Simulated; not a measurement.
**Si_i (8-fold void) (+1) in a 72-atom cell of SiO2 (P3_221)**

Wanted: the geometry of Si_i (8-fold void) at charge +1 in SiO2 (P3_221), and the states that it brings. We take a cell of 72 host atoms with 1 Si put in.

Main program and level: unnamed code; plane-wave PAW DFT, PBEsol, HSE06 and PBE0; relaxation and single points of a defect supercell at fixed charge in a uniform background.

### Step 1. Set-up

The cell holds 73 atoms: 25 Si and 48 O. Cell: a = 9.896 Å, b = 9.896 Å, c = 10.882 Å, α = 90.0°, β = 90.0°, γ = 120.0°. It derives from SiO2 (space group P3_221). Nearest the centre at fractional (1.000, 0.174, 0.417): Si73 at 0.00 Å, O53 at 2.28 Å, O4 at 2.28 Å, O59 at 2.28 Å, O7 at 2.28 Å, O15 at 2.39 Å, O45 at 2.39 Å, Si11 at 2.48 Å. The cell carries charge +1.

Coordinates:

```xyz
73
Lattice="9.8965 0.0000 0.0000 -4.9482 8.5706 0.0000 0.0000 0.0000 10.8825" Properties=species:S:1:pos:R:3 pbc="T T T"
Si   -1.1635    2.0152    1.8137
Si    1.3106    2.2701    0.0000
Si    2.3270    0.0000    3.6275
O    -1.0939    3.1405    2.9817
O     0.7926    3.6624    4.7954
O     0.3013    1.7677    1.1679
O     1.3802    1.1448    4.2733
O     2.7754    2.5176    0.6458
O     3.2668    0.6229    2.4595
Si   -1.1635    2.0152    7.2550
Si    1.3106    2.2701    5.4412
Si    2.3270    0.0000    9.0687
O    -1.0939    3.1405    8.4229
O     0.7926    3.6624   10.2367
O     0.3013    1.7677    6.6092
O     1.3802    1.1448    9.7145
O     2.7754    2.5176    6.0870
O     3.2668    0.6229    7.9008
Si   -3.6376    6.3005    1.8137
Si   -1.1635    6.5554    0.0000
Si   -0.1471    4.2853    3.6275
O    -3.5680    7.4258    2.9817
O    -1.6815    7.9477    4.7954
O    -2.1728    6.0530    1.1679
O    -1.0939    5.4301    4.2733
O     0.3013    6.8029    0.6458
O     0.7926    4.9082    2.4595
Si   -3.6376    6.3005    7.2550
Si   -1.1635    6.5554    5.4412
Si   -0.1471    4.2853    9.0687
O    -3.5680    7.4258    8.4229
O    -1.6815    7.9477   10.2367
O    -2.1728    6.0530    6.6092
O    -1.0939    5.4301    9.7145
O     0.3013    6.8029    6.0870
O     0.7926    4.9082    7.9008
Si    3.7848    2.0152    1.8137
Si    6.2589    2.2701    0.0000
Si    7.2752    0.0000    3.6275
O     3.8543    3.1405    2.9817
O     5.7409    3.6624    4.7954
O     5.2495    1.7677    1.1679
O     6.3284    1.1448    4.2733
O     7.7236    2.5176    0.6458
O     8.2150    0.6229    2.4595
Si    3.7848    2.0152    7.2550
Si    6.2589    2.2701    5.4412
Si    7.2752    0.0000    9.0687
O     3.8543    3.1405    8.4229
O     5.7409    3.6624   10.2367
O     5.2495    1.7677    6.6092
O     6.3284    1.1448    9.7145
O     7.7236    2.5176    6.0870
O     8.2150    0.6229    7.9008
Si    1.3106    6.3005    1.8137
Si    3.7848    6.5554    0.0000
Si    4.8011    4.2853    3.6275
O     1.3802    7.4258    2.9817
O     3.2668    7.9477    4.7954
O     2.7754    6.0530    1.1679
O     3.8543    5.4301    4.2733
O     5.2495    6.8029    0.6458
O     5.7409    4.9082    2.4595
Si    1.3106    6.3005    7.2550
Si    3.7848    6.5554    5.4412
Si    4.8011    4.2853    9.0687
O     1.3802    7.4258    8.4229
O     3.2668    7.9477   10.2367
O     2.7754    6.0530    6.6092
O     3.8543    5.4301    9.7145
O     5.2495    6.8029    6.0870
O     5.7409    4.9082    7.9008
Si    9.0367    1.4892    4.5344
```

Screening for the image-charge correction: ε∞ = (2.49, 2.49, 2.52), ε0 = (4.63, 4.63, 4.85), from a response run on this crystal (DFPT, PBEsol) at that run's own cell.

The cell's shortest repeat is 9.9 Å.

The run is spin-polarised, with the moment locked to 1 μB.

### Step 2. Geometry, PBEsol

Random displacements of about 0.05 Å break the site symmetry at the start, so that the relaxation can reach a distorted minimum if there is one. Forces are taken at one point at (¼, ¼, ¼). The cell holds 1 electron fewer than the neutral one, with a uniform background that keeps it neutral on the whole. The electron count is odd, so at least one spin is unpaired; this run locks the moment at 1 μB.

qp1_M1.relax/input.yaml

```yaml
crystal:
  lattice:
    - [4.94823701, 0.0, 0.0]
    - [-2.4741185, 4.28529895, 0.0]
    - [0.0, 0.0, 5.44124108]
  atoms:
    - { symbol: Si, position: [0.0, 0.470263, 0.333333] }
    - { symbol: Si, position: [0.529737, 0.529737, 0.0] }
    - { symbol: Si, position: [0.470263, 0.0, 0.666667] }
    - { symbol: O, position: [0.145358, 0.732865, 0.547981] }
    - { symbol: O, position: [0.587508, 0.854642, 0.881314] }
    - { symbol: O, position: [0.267135, 0.412492, 0.214648] }
    - { symbol: O, position: [0.412492, 0.267135, 0.785352] }
    - { symbol: O, position: [0.854642, 0.587508, 0.118686] }
    - { symbol: O, position: [0.732865, 0.145358, 0.452019] }
  supercell: [2, 2, 2]
  defects:
    - { interstitial: { symbol: Si, position: [1.0, 0.173757, 0.416667] } }
total_charge: 1
basis:
  ecutwfc: 420
  xc_grid: 2
hamiltonian:
  xc: pbesol
  pseudopotentials: { kind: paw, paw: { folder: soft_1 }, xc_functional: pbe }
kpoints:
  mp_grid: { grid: [1, 1, 1], shift: [0.25, 0.25, 0.25] }
magnetization:
  spin_polarized: true
  initial_magnetization: 1
  spin_locking: { lock_magnetization: hard }
scf:
  occupations: { method: fixed }
  max_iter: 100
output:
  forces: true
  charged_corrections:
    epsilon: [2.49, 2.49, 2.52]
    static_epsilon: [4.63, 4.63, 4.85]
    defect_position: [1.0, 0.17373, 0.416667]
relax:
  f_tol: 0.02
  max_steps: 60
  random_displacement: { amplitude: 0.05, seed: 2108 }
checkpoint:
  write: "../qp1_M1.relax.run"
  compress: false
  write_wavefunctions: true
  write_every: 100000
```

Run with:

```console
> dft run input.yaml --threads 8 --pin off --max-ram 18841MiB --backend cpu --events-out ev --progress --plain --runs-dir out
```

Numbers of over 12 decimals in the logs are rounded to 6 here.

Output:

```text
[... repeated set-up lines and file paths are left out, and long positions are rounded to six places ...]
Engine: dft, aarch64-unknown-linux-gnu
Pseudopotentials: kind: paw
Pseudopotential: Si, paw, valence charge 4, recommended cutoff 420 eV (normal), soft_1/Si.paw
Pseudopotential: O, paw, valence charge 6, recommended cutoff 420 eV (normal), soft_1/O.paw
Functional definition: PBEsol
  exchange = pbesol_x
  correlation = pbesol_c
Crystal: 73 atoms, lattice volume = 923.038 Å³
Basis set: ecut = 420 eV, 18049 PW (Γ), exchange–correlation on 144×144×150 points (8 copies of the dense FFT grid, shifted against one another)
Bands: 267, of which v1, the nominal top of the filled ones, is band 194 counted from 1 (193 counted from 0)
Symmetry: 1 space group operations
k-points: 1
Non-local potential: Si, projectors of the file, l = 0: 2, l = 1: 2, l = 2: 1
Non-local potential: O, projectors of the file, l = 0: 2, l = 1: 2, l = 2: 1
PAW form: soft (Blöchl's): semilocal exchange-correlation on the pseudo side does not see the compensation charge
PAW frozen core: Si, regenerated for the run's functional, and the local potential with it (the file was generated under x = pbe(κ = 0.804, μ = 0.219515), c = pbe(β = 0.066725))
PAW frozen core: O, regenerated for the run's functional, and the local potential with it (the file was generated under x = pbe(κ = 0.804, μ = 0.219515), c = pbe(β = 0.066725))
PAW one-centre angular grid: Si, 110 points (default); XC on 64 Gauss nodes
PAW one-centre angular grid: O, 110 points (default); XC on 64 Gauss nodes
Initial density: superposition of atomic densities (chi_scale 0.1, normalization cell, long waves kept (reshape's long-wave potential 0.28 eV rms))
Starting moments: Σ|m| = 1 μB on 73 of 73 sites
Initial wavefunctions: pseudopotential atomic-orbital guess
Functional: x = pbesol(κ = 0.804, μ = 0.123457), c = pbesol(β = 0.046)
SCF iter   1: F=—  HF=-42573.986534 eV  |F-HF|=—  |Δ(HF+E_count)|=         —  Δρ=6.31e-2 (↑6.27e-2 ↓6.31e-2)  dr2=1.32e2  dr2_m=1.41e-1  M=1.000 μB ∫|m|=1.036 μB  β_m=0.30  ethr=3.10e-3  ⟨swp⟩=5.0  Hψ=1744  notcnv=0  defer=142
preconditioner: auto → Resta (q_TF=auto, 2.360 Å⁻¹)  ε∞=3.2  [insulator: Δε(μ)=1.051 eV  Ē_g=14.022 eV  n_scr=212 (ndim 8)  ℏωp=20.8 eV  f_vac=0.005  ε∞_Penn≈3.2]
spin=Collinear: Resta preconditioning applied to the charge; magnetization (m = ρ↑ − ρ↓) channel mixes plain (no charge-response kernel on spin).
SCF iter   2: F=—  HF=-42543.986672 eV  |F-HF|=—  |Δ(HF+E_count)|=    3.00e1  Δρ=2.96e-2 (↑2.95e-2 ↓2.96e-2)  dr2=3.06e1  dr2_m=7.32e-2  M=1.000 μB ∫|m|=1.034 μB  β_m=0.42  ethr=3.10e-3  ⟨swp⟩=3.0  Hψ=951  notcnv=0  defer=143
SCF iter   3: F=—  HF=-42536.846105 eV  |F-HF|=—  |Δ(HF+E_count)|=    7.14e0  Δρ=1.25e-2 (↑1.25e-2 ↓1.24e-2)  dr2=3.04e0  dr2_m=1.39e-2  M=1.000 μB ∫|m|=1.063 μB  β_m=0.68  ethr=3.10e-3  ⟨swp⟩=3.0  Hψ=843  notcnv=0  defer=143
SCF iter   4: F=—  HF=-42536.649482 eV  |F-HF|=—  |Δ(HF+E_count)|=   1.97e-1  Δρ=1.53e-3 (↑1.53e-3 ↓1.46e-3)  dr2=8.50e-2  dr2_m=2.83e-4  M=1.000 μB ∫|m|=1.079 μB  β_m=0.73  ethr=7.85e-4  ⟨swp⟩=4.0  Hψ=871  notcnv=0  defer=143
SCF iter   5: F=—  HF=-42536.692503 eV  |F-HF|=—  |Δ(HF+E_count)|=   4.30e-2  Δρ=8.49e-4 (↑8.37e-4 ↓8.49e-4)  dr2=2.24e-2  dr2_m=4.94e-5  M=1.000 μB ∫|m|=1.080 μB  β_m=0.72  ethr=2.20e-5  ⟨swp⟩=3.0  Hψ=843  notcnv=0  defer=143
SCF iter   6: F=—  HF=-42536.704801 eV  |F-HF|=—  |Δ(HF+E_count)|=   1.23e-2  Δρ=3.25e-4 (↑3.25e-4 ↓3.12e-4)  dr2=2.97e-3  dr2_m=1.14e-5  M=1.000 μB ∫|m|=1.080 μB  β_m=0.79  ethr=5.79e-6  ⟨swp⟩=3.0  Hψ=790  notcnv=0  defer=143
SCF iter   7: F=—  HF=-42536.707128 eV  |F-HF|=—  |Δ(HF+E_count)|=   2.33e-3  Δρ=1.17e-4 (↑1.17e-4 ↓1.15e-4)  dr2=3.83e-4  dr2_m=7.87e-7  M=1.000 μB ∫|m|=1.080 μB  β_m=0.73  ethr=7.67e-7  ⟨swp⟩=2.0  Hψ=857  notcnv=0  defer=143
SCF iter   8: F=—  HF=-42536.707360 eV  |F-HF|=—  |Δ(HF+E_count)|=   2.32e-4  Δρ=3.91e-5 (↑3.91e-5 ↓3.67e-5)  dr2=4.17e-5  dr2_m=1.50e-7  M=1.000 μB ∫|m|=1.080 μB  β_m=0.75  ethr=9.90e-8  ⟨swp⟩=2.0  Hψ=784  notcnv=0  defer=143
SCF iter   9: F=-42536.707435 eV  HF=-42536.707428 eV  |F-HF|=7.40e-6  |Δ(HF+E_count)|=   6.78e-5  Δρ=1.04e-5 (↑1.04e-5 ↓1.02e-5)  dr2=3.52e-6  dr2_m=8.90e-9  M=1.000 μB ∫|m|=1.080 μB  ethr=2.58e-9  ⟨swp⟩=4.5  Hψ=1608  notcnv=0
SCF 1 converged in 9 iterations: F = -42536.707435 eV  dr2 = 3.52e-6
  greatest PAW one-centre occupation: 0.871 electrons in one spin orbital (limit 2), on the O atom at site 6 (counted from 0), in its partial waves of l = 0
relax step   1: F+E_penalty+E_count = -42536.70743527 eV  Δ(F+E_penalty+E_count) = +0.000e0 eV  max|allowed force component| = 4.600e0 eV/Å  Δτ_max = 0.0000 Å  (9 SCF iters, dr2 threshold 1.00e-5 eV, accepted)
[... the SCF cycles and remarks between the steps are left out from here to the last step ...]
relax step   2: F+E_penalty+E_count = -42538.89644578 eV  Δ(F+E_penalty+E_count) = -2.189e0 eV  max|allowed force component| = 2.774e0 eV/Å  Δτ_max = 0.0581 Å  (7 SCF iters, dr2 threshold 1.00e-4 eV, accepted)
relax step   3: F+E_penalty+E_count = -42540.65828289 eV  Δ(F+E_penalty+E_count) = -1.762e0 eV  max|allowed force component| = 4.903e-1 eV/Å  Δτ_max = 0.2000 Å  (6 SCF iters, dr2 threshold 1.00e-4 eV, accepted)
relax step   4: F+E_penalty+E_count = -42540.62914567 eV  Δ(F+E_penalty+E_count) = +2.914e-2 eV  max|allowed force component| = 9.705e-1 eV/Å  Δτ_max = 0.2000 Å  (7 SCF iters, dr2 threshold 1.50e-5 eV, rejected (line search))
relax step   5: F+E_penalty+E_count = -42540.82884043 eV  Δ(F+E_penalty+E_count) = -1.706e-1 eV  max|allowed force component| = 3.336e-1 eV/Å  Δτ_max = 0.1000 Å  (10 SCF iters, accepted)
relax step   6: F+E_penalty+E_count = -42540.86975038 eV  Δ(F+E_penalty+E_count) = -4.091e-2 eV  max|allowed force component| = 2.807e-1 eV/Å  Δτ_max = 0.1000 Å  (8 SCF iters, dr2 threshold 6.96e-6 eV, accepted)
relax step   7: F+E_penalty+E_count = -42540.84717742 eV  Δ(F+E_penalty+E_count) = +2.257e-2 eV  max|allowed force component| = 4.540e-1 eV/Å  Δτ_max = 0.0952 Å  (6 SCF iters, dr2 threshold 3.65e-5 eV, rejected (line search))
relax step   8: F+E_penalty+E_count = -42540.88861366 eV  Δ(F+E_penalty+E_count) = -1.886e-2 eV  max|allowed force component| = 1.166e-1 eV/Å  Δτ_max = 0.0457 Å  (9 SCF iters, accepted)
relax step   9: F+E_penalty+E_count = -42540.90202246 eV  Δ(F+E_penalty+E_count) = -1.341e-2 eV  max|allowed force component| = 7.103e-2 eV/Å  Δτ_max = 0.0750 Å  (8 SCF iters, dr2 threshold 2.34e-6 eV, accepted)
relax step  10: F+E_penalty+E_count = -42540.90453710 eV  Δ(F+E_penalty+E_count) = -2.515e-3 eV  max|allowed force component| = 1.620e-1 eV/Å  Δτ_max = 0.0276 Å  (7 SCF iters, dr2 threshold 8.70e-7 eV, accepted)
relax step  11: F+E_penalty+E_count = -42540.90780875 eV  Δ(F+E_penalty+E_count) = -3.272e-3 eV  max|allowed force component| = 4.696e-2 eV/Å  Δτ_max = 0.0303 Å  (6 SCF iters, dr2 threshold 9.74e-6 eV, accepted)
relax step  12: F+E_penalty+E_count = -42540.90904155 eV  Δ(F+E_penalty+E_count) = -1.233e-3 eV  max|allowed force component| = 2.617e-2 eV/Å  Δτ_max = 0.0146 Å  (8 SCF iters, accepted)
relax step  13: F+E_penalty+E_count = -42540.90960326 eV  Δ(F+E_penalty+E_count) = -5.617e-4 eV  max|allowed force component| = 2.609e-2 eV/Å  Δτ_max = 0.0150 Å  (8 SCF iters, accepted)
relax step  14: F+E_penalty+E_count = -42540.90959208 eV  Δ(F+E_penalty+E_count) = +1.118e-5 eV  max|allowed force component| = 3.061e-2 eV/Å  Δτ_max = 0.0066 Å  (7 SCF iters, rejected (line search))
SCF iter   1: F=—  HF=-42540.911126 eV  |F-HF|=—  |Δ(HF+E_count)|=         —  Δρ=1.85e-4 (↑1.85e-4 ↓1.83e-4)  dr2=7.87e-4  dr2_m=5.48e-6  M=1.000 μB ∫|m|=1.091 μB  β_m=0.30  ethr=2.03e-6  ⟨swp⟩=5.0  Hψ=1061  notcnv=0  defer=143
SCF iter   2: F=—  HF=-42540.910991 eV  |F-HF|=—  |Δ(HF+E_count)|=   1.36e-4  Δρ=1.34e-4 (↑1.34e-4 ↓1.34e-4)  dr2=4.18e-4  dr2_m=2.88e-6  M=1.000 μB ∫|m|=1.091 μB  β_m=0.65  ethr=2.03e-7  ⟨swp⟩=2.0  Hψ=734  notcnv=0  defer=143
SCF iter   3: F=—  HF=-42540.910901 eV  |F-HF|=—  |Δ(HF+E_count)|=   8.98e-5  Δρ=4.92e-5 (↑4.90e-5 ↓4.92e-5)  dr2=6.20e-5  dr2_m=3.09e-8  M=1.000 μB ∫|m|=1.091 μB  β_m=0.53  ethr=1.08e-7  ⟨swp⟩=2.0  Hψ=787  notcnv=0  defer=137
SCF iter   4: F=—  HF=-42540.909870 eV  |F-HF|=—  |Δ(HF+E_count)|=   1.03e-3  Δρ=1.55e-5 (↑1.54e-5 ↓1.55e-5)  dr2=5.13e-6  dr2_m=1.30e-8  M=1.000 μB ∫|m|=1.091 μB  β_m=0.77  ethr=1.60e-8  ⟨swp⟩=2.0  Hψ=681  notcnv=0  defer=135
SCF iter   5: F=—  HF=-42540.909870 eV  |F-HF|=—  |Δ(HF+E_count)|=   2.27e-7  Δρ=6.09e-6 (↑5.87e-6 ↓6.09e-6)  dr2=1.02e-6  dr2_m=2.19e-9  M=1.000 μB ∫|m|=1.091 μB  β_m=0.77  ethr=1.33e-9  ⟨swp⟩=2.0  Hψ=787  notcnv=0  defer=135
SCF iter   6: F=—  HF=-42540.909869 eV  |F-HF|=—  |Δ(HF+E_count)|=   1.39e-7  Δρ=2.60e-6 (↑2.60e-6 ↓2.53e-6)  dr2=1.86e-7  dr2_m=2.57e-10  M=1.000 μB ∫|m|=1.091 μB  β_m=0.67  ethr=2.64e-10  ⟨swp⟩=2.0  Hψ=787  notcnv=0  defer=135
SCF iter   7: F=-42540.909869 eV  HF=-42540.909869 eV  |F-HF|=3.11e-9  |Δ(HF+E_count)|=   2.33e-8  Δρ=9.16e-7 (↑8.96e-7 ↓9.16e-7)  dr2=2.32e-8  dr2_m=7.21e-11  M=1.000 μB ∫|m|=1.091 μB  ethr=2.58e-11  ⟨swp⟩=4.0  Hψ=1596  notcnv=0
SCF 15 converged in 7 iterations: F = -42540.909869 eV  dr2 = 2.32e-8
relax step  15: F+E_penalty+E_count = -42540.90986945 eV  Δ(F+E_penalty+E_count) = -2.662e-4 eV  max|allowed force component| = 3.652e-3 eV/Å  Δτ_max = 0.0032 Å  (7 SCF iters, accepted)
NSCF: frozen V_eff on 1 k-points
the band table was solved once a step of the walk had ended and its energy, with any forces and stress, was formed, with the checks that follow a solve (2874 applications of the Hamiltonian). They found nothing against the state; [...]
SCF converged after 7 iterations
Stability checked in part: among states of this total moment the steps that led to this state did not find it unstable. No probe was made; neither looks for a lower state of another moment (fixed_total_moment; see scf.lower_state_search)
Magnetization: 1.0000 μB (194.0000 up, 193.0000 down)
Absolute magnetization: 1.0953 μB (∫|ρ↑−ρ↓|, with the PAW one-centre terms)
Spin contamination: 0.0051 ħ² per cell (⟨S²⟩ above its minimum at these occupations)
Per-site moments (μB) at R_I (Å): [(0.000401707, 0.660193), (4.044430883528744e-6, 0.666485), (0.00126019, 0.664764), [... 70 left out ...]
Free energy (F): -42540.909869 eV
Harris-Foulkes:  -42540.909869 eV  (|F-HF|=3.11e-9)
Internal energy: -42540.909869 eV  (E = F + TS)
E sigma→0 (E₀):  -42540.909869 eV
Fermi energy:    5.857968 (↑ 5.857968, ↓ 3.726127) eV
--- Per-component energies (eV) ---
  E_band       = -1650.732127
  E_kinetic    = 9320.942838
  E_local      = -23307.044256  (includes V_loc(G=0)·N_el)
  E_nonlocal   = 3080.002138
  E_hartree    = 8505.140081
  E_xc         = -4808.436992
  E_vxc        = -5571.806614  (∫ρ·V_xc dr)
  E_paw        = -20028.837112  (= ΣΔE_a)
  E_vpaw       = -2183.146157  (= ΣTr[D̂ρ^β])
  E_aug_tail   = 0.039969  (compensation charges beyond the density's cutoff)
  E_ewald      = -15305.199374
  E_core_change = 2.482837  (= ΣΔE_core)
  E_smearing   = -0.000000  (= −TS)
  E_closure    = 0.000000  (closes the sum)
  E_deformation_potential = 11.939890  (in the stress; not in F)
  Σ components = -42540.909869   (vs F -42540.909869, Δ=0.00e0)
--- Forces (eV/Å), atoms counted from 1 ---
  atom   1  Si    -0.00061426    -0.00284254    -0.00135316
  atom   2  Si     0.00087181    -0.00046804    -0.00001298
  [... 1 atom left out ...]
  atom   4  O     -0.00007088     0.00109611     0.00071232
  atom   5  O     -0.00095994     0.00096979    -0.00089454
  [... 1 atom left out ...]
  atom   7  O      0.00129172    -0.00112333     0.00056300
  [... 3 atoms left out ...]
  atom  11  Si    -0.00061892     0.00082501    -0.00114189
  [... 3 atoms left out ...]
  atom  15  O     -0.00156909    -0.00096421     0.00082554
  [... 23 atoms left out ...]
  atom  39  Si    -0.00181949    -0.00035417     0.00046248
  [... 5 atoms left out ...]
  atom  45  O      0.00212550     0.00106218     0.00040226
  [... 7 atoms left out ...]
  atom  53  O     -0.00098128     0.00077478    -0.00041605
  [... 5 atoms left out ...]
  atom  59  O      0.00161340    -0.00258635    -0.00063079
  [... 13 atoms left out ...]
  atom  73  Si    -0.00126896     0.00068528    -0.00101578
  max |Σ_I F_I| component: 4.24e-6 eV/Å
--- Charged-cell corrections in eV (Makov–Payne, q = +1.000 e, ε = [4.630, 4.630, 4.850]) ---
  F (periodic)     = -42540.909869  (uncorrected; the corrections below are reported, never added to it)
  E_corr1          = +0.446651  (monopole, q²α_M/2ε̄L, of the cell on which ε is isotropic)
  F Makov-Payne    = -42540.463218  (F + E_corr1; no measured alignment; for a localised charge, not one spread in a band: unchecked)
  no potential alignment in this run, which stands beside a crystal: run the host's input off dft write-host-input, and read the two finished runs by dft place-levels (neither reads a slab, a wire or a sheet, whose cell leaves a vacuum)
--- Band table (eV) ---
  k-point 0 ↑: bands = ["-17.1370", "-16.9168", "-16.5328", "-16.3698", [... 259 left out ...] "14.1330", "14.1822", "14.2071", "14.2489"]
  k-point 0 ↓: bands = ["-17.1071", "-16.9011", "-16.5156", "-16.3622", [... 259 left out ...] "14.1531", "14.2146", "14.2239", "14.2614"]
--- Relaxed structure (15 steps of the walk, 12 accepted, 0 SCFs on fresh bases) ---
  F+E_penalty+E_count = -42540.90986945 eV   max|allowed force component| = 3.652e-3 eV/Å
  atoms:
    - { symbol: Si, position: [-0.015851, 0.223573, 0.158190] }
    - { symbol: Si, position: [0.256624, 0.264807, 0.000386] }
    [... 1 atom left out ...]
    - { symbol: O, position: [0.068497, 0.337840, 0.287385] }
    - { symbol: O, position: [0.321136, 0.431880, 0.430769] }
    [... 1 atom left out ...]
    - { symbol: O, position: [0.240330, 0.131336, 0.404152] }
    [... 3 atoms left out ...]
    - { symbol: Si, position: [0.281300, 0.270081, 0.503310] }
    [... 3 atoms left out ...]
    - { symbol: O, position: [0.166000, 0.230462, 0.626338] }
    [... 23 atoms left out ...]
    - { symbol: Si, position: [0.718661, -0.011601, 0.330864] }
    [... 5 atoms left out ...]
    - { symbol: O, position: [0.834239, 0.064574, 0.208254] }
    [... 7 atoms left out ...]
    - { symbol: O, position: [0.931951, 0.269712, 0.546992] }
    [... 5 atoms left out ...]
    - { symbol: O, position: [0.759868, 0.890997, 0.429948] }
    [... 13 atoms left out ...]
    - { symbol: Si, position: [0.000635, 0.182251, 0.417236] }
```

Elapsed: 2.4 min, on 8 threads of Arm Neoverse V2, shared host; peak memory 2.7 GiB; 18 min of CPU time.

The steps of the relaxation:

```tsv
step	energy less that of the first step (eV)	largest force component (eV/Å)
1	0.0000	4.5995
2	-2.1890	2.7742
3	-3.9508	0.4903
4	-3.9217	0.9705
5	-4.1214	0.3336
6	-4.1623	0.2807
7	-4.1397	0.4540
8	-4.1812	0.1166
9	-4.1946	0.0710
10	-4.1971	0.1620
11	-4.2004	0.0470
12	-4.2016	0.0262
13	-4.2022	0.0261
14	-4.2022	0.0306
15	-4.2024	0.0037
```

Relaxation steps 4, 7, 14 were tried and not accepted.

The atoms that moved most (Å, from the sites as typed, ahead of the random displacement, the mean shift of all atoms taken out):

```tsv
atom	dx	dy	dz	length
O59	-0.158	-0.309	-0.121	0.368
O7	0.346	-0.017	0.120	0.367
O15	0.199	0.210	0.202	0.353
O45	-0.281	-0.067	-0.198	0.350
O4	0.098	-0.243	0.141	0.298
O53	0.163	-0.204	-0.139	0.296
O23	0.213	-0.137	-0.144	0.291
O61	0.016	-0.253	0.143	0.291
```

The largest force component ends at 0.0037 eV/Å, within the tolerance of 0.02 eV/Å. The energy fell by 4.20 eV, counted from the randomly displaced start.

Neighbours of Si73 at the end:

```tsv
atom	distance (Å)
O4	1.945
O53	1.948
Si11	2.633
Si39	2.645
O7	2.664
O59	2.671
O15	2.702
O45	2.706
```

[end of part 1 of 3]

[Logs are printed without paths, hosts, clocks, repeated set-up lines and the standing remarks that a program may print on its own settings, such as how far it seeks lower states.]

[Hosts, paths, dates, database ids (printed as entryN), source tags and the programs' standing remarks are cut or masked in the printed files.]

[A defect's name tells the site on which it was built; relaxed atoms can leave that site.]

[For some hosts the program warned that the k-mesh of the response run may be too coarse for force constants and the static dielectric constant; such warnings are not shown here.]
